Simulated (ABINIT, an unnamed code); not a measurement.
**Rb2SiF6 (Fm-3m): G0W0 on several meshes in ABINIT**

Wanted: mesh dependence and cost of G0W0 for Rb2SiF6 (Fm-3m).

Calculated with ABINIT 10.8.3; LDA and many-body steps on it, plane waves.

Report form: the programs' logs are mostly left out.

### 1. Set-up

Symmetry: Fm-3m, No. 225, cubic system. The conventional cell has a = 8.353 Å, b = 8.353 Å, c = 8.353 Å, α = 90.00°, β = 90.00°, γ = 90.00°. Nearest to Rb lie 12 F at 2.98 Å. Nearest to Si lie 6 F at 1.70 Å. F has 1 Si at 1.70 Å and 4 Rb at 2.98 Å nearest. Farther neighbours and most contacts between anions are not listed.

As a file:

```cif
data_structure
_symmetry_space_group_name_H-M 'P 1'
_symmetry_Int_Tables_number 1
_cell_length_a 5.9067
_cell_length_b 5.9067
_cell_length_c 5.9067
_cell_angle_alpha 60.000
_cell_angle_beta 60.000
_cell_angle_gamma 60.000
_cell_volume 145.72
loop_
_atom_site_label
_atom_site_type_symbol
_atom_site_fract_x
_atom_site_fract_y
_atom_site_fract_z
_atom_site_occupancy
Rb1 Rb 0.75000 0.75000 0.75000 1
Rb2 Rb 0.25000 0.25000 0.25000 1
Si3 Si 0.00000 0.00000 0.00000 1
F4 F 0.79623 0.20377 0.79623 1
F5 F 0.20377 0.20377 0.79623 1
F6 F 0.79623 0.79623 0.20377 1
F7 F 0.20377 0.79623 0.20377 1
F8 F 0.20377 0.79623 0.79623 1
F9 F 0.79623 0.20377 0.20377 1
```

The cell and positions are those that the Materials Project relaxed with its own functionals (PBE, PBE+U or r2SCAN), kept fixed.

### 2. Empty states on the mesh, 2×2×2 mesh, 294 bands

This step: ABINIT 10.8.3; DFT, LDA, plane waves, norm-conserving pseudopotentials.

The sums over transitions need many empty states on a uniform mesh; this step solves for them.

The input, run.abi:

```
acell 3*1.0 Angstrom
rprim 
  -0.000000000000 4.176641685600 4.176641685600
  4.176641685600 -0.000000000000 4.176641685600
  4.176641685600 4.176641685600 -0.000000000000
ntypat 3
znucl 37 14 9
natom 9
typat 1 1 2 3 3 3 3 3 3
xred 
  0.750000000000 0.750000000000 0.750000000000
  0.250000000000 0.250000000000 0.250000000000
  0.000000000000 0.000000000000 0.000000000000
  0.796226170000 0.203773830000 0.796226170000
  0.203773830000 0.203773830000 0.796226170000
  0.796226170000 0.796226170000 0.203773830000
  0.203773830000 0.796226170000 0.203773830000
  0.203773830000 0.796226170000 0.796226170000
  0.796226170000 0.203773830000 0.203773830000
pp_dirpath "pseudos"
pseudos "Rb.upf, Si.upf, F.upf"
ecut 36
ngkpt 2 2 2
nshiftk 1
shiftk 0 0 0
kptopt 1
chksymbreak 0
iscf -2
irdden 1
istwfk *1
nband 294
nbdbuf 26
tolwfr 1e-09
nstep 60
prtvol 0
indata_prefix "in"
outdata_prefix "out"
tmpdata_prefix "tmp"
```

Command:

```sh
$ OMP_NUM_THREADS=1 mpirun -n 3 abinit run.abi > log
```

Elapsed: 5.1 min, on 3 MPI ranks of Intel Xeon Platinum 8259CL at 2.50GHz (Skylake/Cascade Lake), shared host; peak memory 0.47 GiB; 15 min of CPU time.

Numbers from this step:

* gap: 7.149 eV
* k of the valence top: 0, 0, 0
* k of the conduction bottom: 0, 0, 0
* least direct gap: 7.149 eV
* k points computed: 3
* lowest point of the top converged band, above the valence top: 77.9976 eV

On this mesh the gap is 7.149 eV.

The density comes from a self-consistent run that is not shown.

### 3. Screening, 2×2×2 mesh, 128 bands, screening to 114.3 eV

The RPA dielectric matrix is built and inverted for each q.

This step: RPA screening on LDA, plane waves, norm-conserving pseudopotentials.

run.abi: that of step 2 with these lines changed.

```diff
@@ -27,10 +27,11 @@
 chksymbreak 0
-iscf -2
-irdden 1
 istwfk *1
-nband 294
-nbdbuf 26
-tolwfr 1e-09
-nstep 60
-prtvol 0
+occopt 1
+irdwfk 1
+optdriver 3
+nband 128
+ecuteps 4.2
+inclvkb 2
+awtr 1
+symchi 1
 indata_prefix "in"
```

Command:

```sh
$ OMP_NUM_THREADS=1 mpirun -n 4 abinit run.abi > log
```

Elapsed: 53 s, on 4 MPI ranks; peak memory 1.9 GiB.

This step gave:

* ε∞ with local fields, on this mesh, along the program's q direction: 1.914
* the same without local fields: 2.113
* plasma frequency: 24.61 eV
* plane waves in the screening matrix: 411

Local fields lower ε∞ by 9 %. On a Γ-centred mesh this coarse the value itself is usually too large, while a short band sum pulls it down.

### 4. 2×2×2

The self-energy is evaluated for the states that the input lists, and the levels follow from it, in one-shot runs by the linearised quasiparticle equation.

This step: G0W0 on LDA, plane waves, norm-conserving pseudopotentials.

run.abi: that of step 3 with these lines changed.

```diff
@@ -30,8 +30,15 @@
 irdwfk 1
-optdriver 3
+optdriver 4
 nband 128
+gwcalctyp 0
+ecutsigx 36
+symsigma 1
+nkptgw 1
+kptgw 
+  0.0000000000 0.0000000000 0.0000000000
+bdgw 
+  30 35
 ecuteps 4.2
-inclvkb 2
-awtr 1
-symchi 1
+irdscr 1
+ppmodel 1
 indata_prefix "in"
```

Elapsed: 13 s, on 4 MPI ranks; peak memory 1.5 GiB.

Numbers from this step:

```
G0W0 gap on the points computed              : 11.41 eV
starting gap on the mesh                     : 7.149 eV
k of the valence top                         : 0, 0, 0
k of the conduction bottom                   : 0, 0, 0
Z at the valence top                         : 0.829
Z at the conduction bottom                   : 0.906
least direct G0W0 gap on the computed points : 11.41 eV
```

The gap on the mesh goes from 7.15 eV to 11.41 eV, a correction of +4.26 eV.

### 5. Empty states on the mesh, 4×4×4 mesh, 140 bands

This step: DFT, LDA, plane waves, norm-conserving pseudopotentials.

run.abi: that of step 4 with these lines changed.

```diff
@@ -22,3 +22,3 @@
 ecut 36
-ngkpt 2 2 2
+ngkpt 4 4 4
 nshiftk 1
@@ -27,18 +27,10 @@
 chksymbreak 0
+iscf -2
+irdden 1
 istwfk *1
-occopt 1
-irdwfk 1
-optdriver 4
-nband 128
-gwcalctyp 0
-ecutsigx 36
-symsigma 1
-nkptgw 1
-kptgw 
-  0.0000000000 0.0000000000 0.0000000000
-bdgw 
-  30 35
-ecuteps 4.2
-irdscr 1
-ppmodel 1
+nband 140
+nbdbuf 12
+tolwfr 1e-09
+nstep 60
+prtvol 0
 indata_prefix "in"
```

It took 3.2 min on 4 MPI ranks; peak memory 0.63 GiB.

This step gave:

```yaml
gap: 7.149 eV
k_of_the_valence_top: 0, 0, 0
k_of_the_conduction_bottom: 0, 0, 0
least_direct_gap: 7.149 eV
k_points_computed: 8
lowest_point_of_the_top_converged_band_above_the_valence_top: 43.57 eV
```

On this mesh the gap is 7.149 eV.

### 6. Screening, 4×4×4 mesh, 128 bands, screening to 114.3 eV

This step: RPA screening on LDA, plane waves, norm-conserving pseudopotentials.

run.abi: that of step 5 with these lines changed.

```diff
@@ -27,10 +27,11 @@
 chksymbreak 0
-iscf -2
-irdden 1
 istwfk *1
-nband 140
-nbdbuf 12
-tolwfr 1e-09
-nstep 60
-prtvol 0
+occopt 1
+irdwfk 1
+optdriver 3
+nband 128
+ecuteps 4.2
+inclvkb 2
+awtr 1
+symchi 1
 indata_prefix "in"
```

Run time: 7.5 min. Hardware: 4 MPI ranks; peak memory 3.7 GiB; 30 min of CPU time.

This step gave:

| Item | Value |
| --- | --- |
| ε∞ with local fields, on this mesh, along the program's q direction | 1.907 |
| the same without local fields | 2.106 |
| plasma frequency | 24.61 eV |
| plane waves in the screening matrix | 411 |

### 7. 4×4×4

This step: G0W0 on LDA, plane waves, norm-conserving pseudopotentials.

run.abi: that of step 6 with these lines changed.

```diff
@@ -30,8 +30,15 @@
 irdwfk 1
-optdriver 3
+optdriver 4
 nband 128
+gwcalctyp 0
+ecutsigx 36
+symsigma 1
+nkptgw 1
+kptgw 
+  0.0000000000 0.0000000000 0.0000000000
+bdgw 
+  30 35
 ecuteps 4.2
-inclvkb 2
-awtr 1
-symchi 1
+irdscr 1
+ppmodel 1
 indata_prefix "in"
```

It took 25 s on 4 MPI ranks; peak memory 2.7 GiB.

This step gave:

| Item | Value |
| --- | --- |
| G0W0 gap on the points computed | 11.57 eV |
| starting gap on the mesh | 7.149 eV |
| k of the valence top | 0, 0, 0 |
| k of the conduction bottom | 0, 0, 0 |
| Z at the valence top | 0.825 |
| Z at the conduction bottom | 0.903 |
| least direct G0W0 gap on the computed points | 11.57 eV |

Against G0W0 in ABINIT (2×2×2 mesh, 128 bands, screening to 114.3 eV, Godby-Needs plasmon pole), the gap moves by +0.161 eV.

### 8. Side by side

Times are wall times on 4 MPI ranks of Intel Xeon Platinum 8259CL at 2.50GHz (Skylake/Cascade Lake), shared host, good to a factor of about two. A run's time includes the screening step that it read.

| run | mesh | bands | screening cutoff (eV) | DFT gap (eV) | gap on the mesh (eV) | direct (eV) | ε∞ used | time |
| --- | --- | --- | --- | --- | --- | --- | --- | --- |
| 2×2×2 | 2×2×2 | 128 | 114.3 | 7.149 | 11.411 | 11.411 | 1.91 | 66 s |
| 4×4×4 | 4×4×4 | 128 | 114.3 | 7.149 | 11.572 | 11.572 | 1.91 | 7.9 min |

### 9. Outcome

```yaml
2x2x2: 11.411 eV
4x4x4: 11.572 eV
known_limits: not at the basis limit; no spin-orbit coupling; coarse k mesh
```

In words: 4×4×4: +0.161 eV against 2×2×2. Bands and cutoff are finite, so the gap is not at the basis limit. The miss can reach some tenths of an eV and take either sign; the mesh is an error of its own. In the G0W0 runs levels were corrected at 1 k point alone, so a gap called «on the mesh» is the least over those, and an edge elsewhere would be missed. The 2×2×2 mesh is coarse for this cell, which bears on the long-range parts of exchange and screening. The many-body steps are scalar-relativistic: spin-orbit coupling is not in them.

[Paths, hosts, dates, memory and timing lines, banners, echoed tables and standing remarks are left out of the program output.]

[Logs are printed without paths, hosts, clocks, repeated set-up lines and the standing remarks that a program may print on its own settings, such as how far it seeks lower states.]

[Runs of the session that timed out or met a known fault of the program may be left out.]

[Hosts, paths, dates, database ids (printed as entryN), source tags and the programs' standing remarks are cut or masked in the printed files.]

[G0W0 gaps are taken among the corrected bands and points alone; a level outside them can change the order at an edge.]

[Where the unnamed code stands beside ABINIT at settings called matched, ABINIT's density can come from a denser mesh and the files from another edition; pairs whose starting gaps differed by over 0.03 eV were left out, so agreement reads better than it is.]
